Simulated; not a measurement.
# InSe (P-6m2): the gap up the ladder of methods

Wanted: a ladder of band gaps for InSe (P-6m2), from density functionals to G0W0.

Method: density functionals, hybrids and G0W0, plane waves, PAW.

Most raw output is cut from this account.

In doubt: masses and optical values from hybrid runs of this build are listed as unsure (steps 8, 9), which bears on the screening that GW takes from such a start.

## (1) Starting point

Symmetry: P-6m2, No. 187, hexagonal system. The conventional cell has a = 3.975 Å, b = 3.975 Å, c = 16.264 Å, α = 90.00°, β = 90.00°, γ = 120.00°. Nearest to In lie 3 Se at 2.62 Å and 1 In at 2.74 Å. Nearest to Se lie 3 In at 2.62 Å. Nearest to Se lie 3 In at 2.62 Å. Farther neighbours and most contacts between anions are not listed.

Structure file:

```cif
data_structure
_symmetry_space_group_name_H-M 'P-6m2'
_symmetry_Int_Tables_number 187
_cell_length_a 3.9749
_cell_length_b 3.9749
_cell_length_c 16.2636
_cell_angle_alpha 90.000
_cell_angle_beta 90.000
_cell_angle_gamma 120.000
_cell_volume 222.53
loop_
_atom_site_label
_atom_site_type_symbol
_atom_site_symmetry_multiplicity
_atom_site_Wyckoff_symbol
_atom_site_fract_x
_atom_site_fract_y
_atom_site_fract_z
_atom_site_occupancy
In1 In 2 g 0.00000 0.00000 0.58430 1
In2 In 2 h 0.33333 0.66667 0.91570 1
Se1 Se 2 i 0.66667 0.33333 0.83783 1
Se2 Se 2 h 0.33333 0.66667 0.66210 1
```

The structure was relaxed with LDA. The runs that relaxed it are not among those shown. The default PAW set here is soft_2. Its files were made with PBE.

## (2) LDA on the 6×6×2 mesh

Levels along a band path and on the mesh show where this functional puts the band edges.

This step: DFT, LDA, plane waves, PAW.

Input file input.yaml:

```yaml
crystal:
  lattice:
    - [3.9748709455, 0.0, 0.0]
    - [-1.9874354728, 3.4423392156, 0.0]
    - [0.0, 0.0, 16.2636494814]
  atoms:
    - { symbol: In, position: [0.0, 0.0, 0.5842950809] }
    - { symbol: In, position: [0.0, 0.0, 0.4157049191] }
    - { symbol: In, position: [0.3333333333, 0.6666666667, 0.9156997426] }
    - { symbol: In, position: [0.3333333333, 0.6666666667, 0.0843002574] }
    - { symbol: Se, position: [0.6666666667, 0.3333333333, 0.8378264049] }
    - { symbol: Se, position: [0.6666666667, 0.3333333333, 0.1621735951] }
    - { symbol: Se, position: [0.3333333333, 0.6666666667, 0.6621026916] }
    - { symbol: Se, position: [0.3333333333, 0.6666666667, 0.3378973084] }
kpoints:
  mp_grid: { grid: [6, 6, 2] }
  band_path:
    path:
      - [[0.0, 0.0, 0.0], [0.5, 0.0, 0.0], [0.33333333, 0.33333333, 0.0], [0.0, 0.0, 0.0], [0.0, 0.0, 0.5], [0.5, 0.0, 0.5], [0.33333333, 0.33333333, 0.5], [0.0, 0.0, 0.5]]
      - [[0.5, 0.0, 0.5], [0.5, 0.0, 0.0]]
      - [[0.33333333, 0.33333333, 0.5], [0.33333333, 0.33333333, 0.0]]
    npoints: 10
hamiltonian:
  xc: lda
scf:
  occupations: { method: fermi_dirac, width: 0.02 }
  n_extra_bands: 6
output:
  eigenvalues: true
  forces: true
  stress: true
  write_density: true
  write_potential: true
  elf: true
  volumetric_format: npy
```

Started as:

```sh
dft run input.yaml --threads 3 --pin off --max-ram 92160MiB --backend cuda --events-out ev --progress --plain --runs-dir out --devices 1 --max-vram 13GiB
```

Elapsed: 7.5 s, on 1 × NVIDIA H100 80GB HBM3 (shared by 6 runs) with 3 threads of AMD EPYC 7R13 (Zen 3), shared host; peak memory 1.1 GiB; 7 s of CPU time.

This step gave:

- pressure: -0.006572 GPa
- filled bands: 58
- gap: 0.1715 eV
- valence top at: Γ
- conduction bottom at: Γ
- least direct gap: 0.1715 eV

Over mesh and path the gap is 0.171 eV, direct, at k = Γ.

## (3) LDA+SOC on the 6×6×2 mesh

This run has two-component orbitals with spin-orbit coupling.

This step: DFT, LDA with spin-orbit coupling, plane waves, PAW.

input.yaml, the sections that differ from step 2:

```yaml
kpoints:
  mp_grid: { grid: [6, 6, 2] }
  band_path:
    path:
      - [0.0, 0.0, 0.0]
      - [0.5, 0.0, 0.0]
      - [0.33333333, 0.33333333, 0.0]
      - [0.0, 0.0, 0.5]
      - [0.5, 0.0, 0.5]
      - [0.33333333, 0.33333333, 0.5]
    npoints: 1
scf:
  occupations: { method: fermi_dirac, width: 0.02 }
  n_extra_bands: 12
magnetization:
  noncollinear: true
  spin_orbit: true
output:
  eigenvalues: true
  forces: true
  stress: true
# crystal, hamiltonian: as in step 2
```

It took 7.3 s on 1 × NVIDIA H100 80GB HBM3 (shared by 6 runs) with 3 threads; peak memory 1.2 GiB; 12 s of CPU time.

Numbers from this step:

- pressure: -0.04660 GPa
- gap: 0.1477 eV
- valence top at: Γ
- conduction bottom at: Γ
- least direct gap: 0.1477 eV

Over mesh and listed points the gap is 0.148 eV, direct, at k = Γ. LDA+SOC against LDA: 0.148 − 0.171 = −0.023 eV, with the same mesh, set of files (read in its fully relativistic form for the spin-orbit run) and cutoff, and both edges at the same k points. The spin-orbit run sees mesh and listed points alone, so its gap is an upper bound: the coupling can move an edge off these points, the more so as this crystal has no centre of inversion, and the change over the zone, its sign included where it is small, is not known.

## (4) r2SCAN on the 6×6×2 mesh

r2SCAN is a meta-GGA: it depends on the kinetic-energy density as well as on the density and its gradient.

This step: DFT, r2SCAN, plane waves, PAW.

input.yaml: that of step 3 with these lines changed.

```diff
@@ -26,9 +26,6 @@
 hamiltonian:
-  xc: lda
+  xc: r2scan
 scf:
-  occupations: { method: fermi_dirac, width: 0.02 }
-  n_extra_bands: 12
-magnetization:
-  noncollinear: true
-  spin_orbit: true
+  occupations: { method: fixed }
+  n_extra_bands: 6
 output:
```

It took 6.5 s on 1 × NVIDIA H100 80GB HBM3 (shared by 6 runs) with 3 threads; peak memory 1.2 GiB.

Numbers from this step:

| Item | Value |
| --- | --- |
| pressure | 2.984 GPa |
| gap | 0.8342 eV |
| valence top at | Γ |
| conduction bottom at | Γ |
| least direct gap | 0.8342 eV |

Over mesh and listed points the gap is 0.834 eV, direct, at k = Γ. r2SCAN against LDA: 0.834 − 0.171 = +0.663 eV. The runs also differ in plane-wave cutoff (420 eV and 500 eV) and occupations, so how much of this comes from the functional alone is not known.

## (5) HSE06 on the 6×6×2 mesh

HSE06 mixes in a quarter of exact exchange at short range.

This step: DFT, HSE06, plane waves, PAW.

input.yaml: that of step 4 with these lines changed.

```diff
@@ -26,3 +26,3 @@
 hamiltonian:
-  xc: r2scan
+  xc: hse06
 scf:
@@ -32,3 +32,5 @@
   eigenvalues: true
-  forces: true
-  stress: true
+  write_density: true
+  write_potential: true
+  elf: true
+  volumetric_format: npy
```

The job ended after 45 s (1 × NVIDIA H100 80GB HBM3 (shared by 6 runs) with 3 threads; peak memory 2.1 GiB; 99 s of CPU time).

This step gave:

* gap: 1.149 eV
* valence top at: Γ
* conduction bottom at: Γ
* least direct gap: 1.149 eV
* exact-exchange fraction: 0.25

Over mesh and listed points the gap is 1.149 eV, direct, at k = Γ. HSE06 against r2SCAN: 1.149 − 0.834 = +0.315 eV. The runs also differ in plane-wave cutoff (500 eV and 420 eV), so how much of this comes from the functional alone is not known.

## (6) PBE0 on the 6×6×2 mesh

PBE0 mixes in a quarter of exact exchange at all distances.

This step: DFT, PBE0, plane waves, PAW.

input.yaml: that of step 5 with these lines changed.

```diff
@@ -26,3 +26,3 @@
 hamiltonian:
-  xc: hse06
+  xc: pbe0
 scf:
@@ -32,5 +32 @@
   eigenvalues: true
-  write_density: true
-  write_potential: true
-  elf: true
-  volumetric_format: npy
```

Elapsed: 61 s, on 1 × NVIDIA H100 80GB HBM3 (shared by 6 runs) with 3 threads; peak memory 2 GiB.

Numbers from this step:

| Quantity | Value |
| --- | --- |
| gap | 1.738 eV |
| valence top at | Γ |
| conduction bottom at | Γ |
| least direct gap | 1.738 eV |
| exact-exchange fraction | 0.25 |

Over mesh and listed points the gap is 1.738 eV, direct, at k = Γ. PBE0 against HSE06: 1.738 − 1.149 = +0.589 eV, with the same mesh, files and cutoff, and both edges at the same k points.

## (7) G0W0@LDA, 6×6×2 mesh, 837 empty bands, screening to 140 eV

G0W0 replaces the xc potential by a self-energy built once from the orbitals of the start. Levels are corrected in the window of bands that the input names, at points of the mesh.

This step: G0W0 on LDA, plane waves, PAW.

input.yaml: that of step 6 with these lines changed.

```diff
@@ -16,17 +16,11 @@
   mp_grid: { grid: [6, 6, 2] }
-  band_path:
-    path:
-      - [0.0, 0.0, 0.0]
-      - [0.5, 0.0, 0.0]
-      - [0.33333333, 0.33333333, 0.0]
-      - [0.0, 0.0, 0.5]
-      - [0.5, 0.0, 0.5]
-      - [0.33333333, 0.33333333, 0.5]
-    npoints: 1
 hamiltonian:
-  xc: pbe0
+  xc: lda
 scf:
   occupations: { method: fixed }
-  n_extra_bands: 6
-output:
-  eigenvalues: true
+gw:
+  n_empty_bands: 837
+  ecut_chi: 140.0
+  qp_bands: [v2, c2]
+  qp_kpoints: band_edges
+  screening: { model: contour_deformation }
```

Run time: 3.4 min. Hardware: 1 × NVIDIA H100 80GB HBM3 (shared by 6 runs) with 3 threads; peak memory 4.3 GiB; 5.4 min of CPU time.

Numbers from this step:

* bands summed: 895
* RPA ε∞ on this mesh (eigenvalues): 9.259, 9.259, 304.9
* plane waves in the screening matrix: 823
* G0W0 gap over the corrected points: 0.8078 eV
* k of the valence top: 0, 0, 0
* k of the conduction bottom: 0, 0, 0
* starting gap on the mesh: 0.1714 eV
* Z at the valence top: 0.6335
* Z at the conduction bottom: 0.6501
* least direct G0W0 gap over the corrected points: 0.8078 eV

Over 11 of 14 irreducible mesh points the G0W0 gap is 0.808 eV, direct, at k = Γ. The LDA gap of this run on the mesh is 0.171 eV. The two states that bound the G0W0 gap lie that far apart at the start, so the correction of the gap is 0.808 − 0.171 = +0.637 eV. The program marks 32 of the 44 corrected levels as in doubt (Σc rises), among them the conduction bottom.

## (8) G0W0@HSE06, 6×6×2 mesh, 389 empty bands, screening to 84 eV

This step: G0W0 on HSE06, plane waves, PAW.

input.yaml: that of step 7 with these lines changed.

```diff
@@ -17,3 +17,3 @@
 hamiltonian:
-  xc: lda
+  xc: hse06
 scf:
@@ -21,4 +21,4 @@
 gw:
-  n_empty_bands: 837
-  ecut_chi: 140.0
+  n_empty_bands: 389
+  ecut_chi: 84
   qp_bands: [v2, c2]
```

Run time: 1.8 min. Hardware: 1 × NVIDIA H100 80GB HBM3 (shared by 6 runs) with 3 threads; peak memory 3.3 GiB.

Numbers from this step:

```
bands summed                                    : 447
RPA ε∞ on this mesh (eigenvalues)               : 6.451, 6.451, 7.168
plane waves in the screening matrix             : 355
G0W0 gap over the corrected points              : 1.489 eV
k of the valence top                            : 0, 0, 0
k of the conduction bottom                      : 0, 0, 0
starting gap on the mesh                        : 1.149 eV
Z at the valence top                            : 0.7915
Z at the conduction bottom                      : 0.8121
least direct G0W0 gap over the corrected points : 1.489 eV
```

Over 11 of 14 irreducible mesh points the G0W0 gap is 1.489 eV, direct, at k = Γ. The HSE06 gap of this run on the mesh is 1.149 eV. The two states that bound the G0W0 gap lie that far apart at the start, so the correction of the gap is 1.489 − 1.149 = +0.340 eV. G0W0@HSE06 against G0W0@LDA with 447 bands (a further run, in the table below): 1.489 − 0.933 = +0.556 eV, with the same mesh, files and cutoffs, and both edges at the same k points. The program doubts an edge level of G0W0@LDA with 447 bands (6×6×2, soft_2 PAW).

## (9) G0W0@PBE0, 6×6×2 mesh, 389 empty bands, screening to 84 eV

This step: G0W0 on PBE0, plane waves, PAW.

input.yaml: that of step 8 with these lines changed.

```diff
@@ -17,3 +17,3 @@
 hamiltonian:
-  xc: hse06
+  xc: pbe0
 scf:
```

Run time: 2.6 min. Hardware: 1 × NVIDIA H100 80GB HBM3 (shared by 6 runs) with 3 threads; peak memory 3.2 GiB.

This step gave:

| Property | Result |
| --- | --- |
| bands summed | 447 |
| RPA ε∞ on this mesh (eigenvalues) | 5.763, 5.763, 5.899 |
| plane waves in the screening matrix | 355 |
| G0W0 gap over the corrected points | 1.648 eV |
| k of the valence top | 0, 0, 0 |
| k of the conduction bottom | 0, 0, 0 |
| starting gap on the mesh | 1.738 eV |
| Z at the valence top | 0.8077 |
| Z at the conduction bottom | 0.8265 |
| least direct G0W0 gap over the corrected points | 1.648 eV |

Over 11 of 14 irreducible mesh points the G0W0 gap is 1.648 eV, direct, at k = Γ. The PBE0 gap of this run on the mesh is 1.738 eV. The two states that bound the G0W0 gap lie that far apart at the start, so the correction of the gap is 1.648 − 1.738 = −0.090 eV. G0W0@PBE0 against G0W0@HSE06 with 447 bands: 1.648 − 1.489 = +0.159 eV, with the same mesh, files and cutoffs, and both edges at the same k points. The program's warnings for this run: coarse exchange mesh.

## (10) The ladder

Each gap is the least one over the points named; times are wall times on shared hosts, not benchmarks. A G0W0 time includes the run's own self-consistent start. Runs with listed points see these and the mesh alone, so an edge that moves elsewhere is missed. Rows marked * are further runs, not shown as steps, whose inputs differ from the G0W0 step on the same start in the columns given; solver thresholds can differ too. Rows marked ? have an edge level that the program doubts.

```
     level   mesh       files, cutoff  bands summed, screening                            points  gap (eV)  valence top  conduction bottom  least direct gap (eV)     time
       LDA  6×6×2  soft_2 PAW, 420 eV                        -                     mesh and path     0.171            Γ                  Γ                  0.171    7.5 s
   LDA+SOC  6×6×2  soft_2 PAW, 420 eV                        -            mesh and listed points     0.148            Γ                  Γ                  0.148    7.3 s
    r2SCAN  6×6×2  soft_2 PAW, 500 eV                        -            mesh and listed points     0.834            Γ                  Γ                  0.834    6.5 s
     HSE06  6×6×2  soft_2 PAW, 420 eV                        -            mesh and listed points     1.149            Γ                  Γ                  1.149     45 s
      PBE0  6×6×2  soft_2 PAW, 420 eV                        -            mesh and listed points     1.738            Γ                  Γ                  1.738     61 s
G0W0@LDA*?  6×6×2  soft_2 PAW, 420 eV               195, 42 eV  11 of 14 irreducible mesh points     0.981            Γ                  Γ                  0.981     20 s
G0W0@LDA*?  6×6×2  soft_2 PAW, 420 eV               447, 84 eV  11 of 14 irreducible mesh points     0.933            Γ                  Γ                  0.933     50 s
 G0W0@LDA?  6×6×2  soft_2 PAW, 420 eV              895, 140 eV  11 of 14 irreducible mesh points     0.808            Γ                  Γ                  0.808  3.4 min
G0W0@LDA*?  6×6×1  soft_2 PAW, 420 eV               447, 84 eV     all 7 irreducible mesh points     1.139            Γ                  Γ                  1.139     20 s
G0W0@HSE06  6×6×2  soft_2 PAW, 420 eV               447, 84 eV  11 of 14 irreducible mesh points     1.489            Γ                  Γ                  1.489  1.8 min
 G0W0@PBE0  6×6×2  soft_2 PAW, 420 eV               447, 84 eV  11 of 14 irreducible mesh points     1.648            Γ                  Γ                  1.648  2.6 min
```

## (11) Summary of results

```
LDA, over mesh and path                                            : 0.171 eV
LDA+SOC, over mesh and listed points                               : 0.148 eV
r2SCAN, over mesh and listed points                                : 0.834 eV
HSE06, over mesh and listed points                                 : 1.149 eV
PBE0, over mesh and listed points                                  : 1.738 eV
G0W0@LDA (895 bands, 6×6×2), over 11 of 14 irreducible mesh points : 0.808 eV
G0W0@HSE06, over 11 of 14 irreducible mesh points                  : 1.489 eV
G0W0@PBE0, over 11 of 14 irreducible mesh points                   : 1.648 eV
known limits                                                       : finite bands, screening cutoff and k mesh; no spin-orbit coupling in G0W0; d shells not analysed; large ε∞ on the G0W0 mesh
```

The rows run from 0.148 eV (LDA+SOC) to 1.738 eV (PBE0). They differ in mesh, plane-wave cutoff, bands and screening cutoff of G0W0 and the points over which the gap was sought as well as in level, so only pairs that share these are like for like. LDA+SOC against LDA: 0.148 − 0.171 = −0.023 eV, with the same mesh, set of files (read in its fully relativistic form for the spin-orbit run) and cutoff, and both edges at the same k points. The spin-orbit run sees mesh and listed points alone, so its gap is an upper bound: the coupling can move an edge off these points, the more so as this crystal has no centre of inversion, and the change over the zone, its sign included where it is small, is not known. PBE0 against HSE06: 1.738 − 1.149 = +0.589 eV, with the same mesh, files and cutoff, and both edges at the same k points. G0W0@HSE06 against G0W0@LDA with 447 bands: 1.489 − 0.933 = +0.556 eV, with the same mesh, files and cutoffs, and both edges at the same k points. The program doubts an edge level of G0W0@LDA with 447 bands (6×6×2, soft_2 PAW). G0W0@PBE0 against G0W0@HSE06 with 447 bands: 1.648 − 1.489 = +0.159 eV, with the same mesh, files and cutoffs, and both edges at the same k points. G0W0@LDA (895 bands, 6×6×2) moves the gap of its own start on the mesh by 0.808 − 0.171 = +0.637 eV, between the same two levels. Both edges that LDA shows over mesh and path lie at k points where levels were corrected. Levels at other points were not corrected, so a lower G0W0 gap elsewhere in the zone is not ruled out. G0W0@HSE06 moves the gap of its own start on the mesh by 1.489 − 1.149 = +0.340 eV, between the same two levels. Both edges that HSE06 shows over mesh and listed points lie at k points where levels were corrected. Levels at other points were not corrected, so a lower G0W0 gap elsewhere in the zone is not ruled out. G0W0@PBE0 moves the gap of its own start on the mesh by 1.648 − 1.738 = −0.090 eV, between the same two levels. Both edges that PBE0 shows over mesh and listed points lie at k points where levels were corrected. Levels at other points were not corrected, so a lower G0W0 gap elsewhere in the zone is not ruled out. What spin-orbit coupling does to the G0W0 levels was not computed, so no sum with the G0W0 gap is formed. For G0W0@LDA: from 195 bands and 42 eV to 895 bands and 140 eV the gap moves by 0.808 − 0.981 = −0.173 eV (rung by rung 0.981, 0.933, 0.808 eV); bands and screening cutoff rise together, so their parts are not told apart. An edge row is in doubt in the runs with 195, 447 and 895 bands, so no limit is drawn and it is not known. The other G0W0 rows are shown at one basis each (447 bands), so their distance from the limit is not known here. With the 6×6×1 mesh in place of the 6×6×2 mesh and all else as in the G0W0@LDA row with 447 bands, the gap differs by 1.139 − 0.933 = +0.206 eV, and that of the start by 0.168 − 0.171 = −0.003 eV. The program doubts an edge level of G0W0@LDA with 447 bands (6×6×1, soft_2 PAW). The program doubts an edge level of G0W0@LDA with 447 bands (6×6×2, soft_2 PAW). For G0W0@LDA (895 bands, 6×6×2): the program marks 32 of the 44 corrected levels as in doubt (Σc rises), among them the conduction bottom. For G0W0@PBE0: the program's warnings for this run: coarse exchange mesh. The G0W0 runs are scalar-relativistic. One-shot GW is known to converge slowly in bands for compounds with shallow d shells. The cell holds In; the filling of the d shell and its place against the gap were not analysed here. The largest eigenvalue of the RPA ε∞ is large: 305 in G0W0@LDA (6×6×2, 895 bands), 306 in G0W0@LDA (6×6×2, 195 bands), 305 in G0W0@LDA (6×6×2, 447 bands) and 618 in G0W0@LDA (6×6×1, 447 bands). A perturbation-theory run of this series on LDA, not shown as a step (6×6×2 (response on 1152 points) mesh, soft_2 PAW), gives 8.9 and 13.5 (stated error 0.1), so a mesh with so large a value overstates the long-range screening, which bears on the G0W0 gap by an amount not known here. G0W0@LDA runs of this series with other atomic data on the same mesh, not shown as steps, give 0.970 eV (hard PAW, 710 eV, 463 bands, screening to 84 eV; the table's row with the same empty bands and screening cutoff has 0.933 eV); where bands and cutoffs differ too, the part of the files is not isolated. The program doubts an edge level of G0W0@LDA with 463 bands (6×6×2, hard PAW).

[Paths, hosts, dates, memory and timing lines, banners, echoed tables and standing remarks are left out of the program output.]

[Logs are printed without paths, hosts, clocks, repeated set-up lines and the standing remarks that a program may print on its own settings, such as how far it seeks lower states.]

[Runs of the session that timed out or met a known fault of the program may be left out.]

[Cells called generated may have been cut or substituted from an entry of the Crystallography Open Database or the Materials Project.]

[Hosts, paths, dates, database ids (printed as entryN), source tags and the programs' standing remarks are cut or masked in the printed files.]

[Where an RPA ε∞ is given, it is that of the G0W0 mesh and is not shown converged in it. Names of k-points follow the symmetry that the program found, which can be lower than the space group named. Band edges on a path are those of the sampled points; other points can move an edge, and change direct to indirect where valleys lie close.]

[Hybrid gaps are those of their k-mesh and are not shown converged in it.]
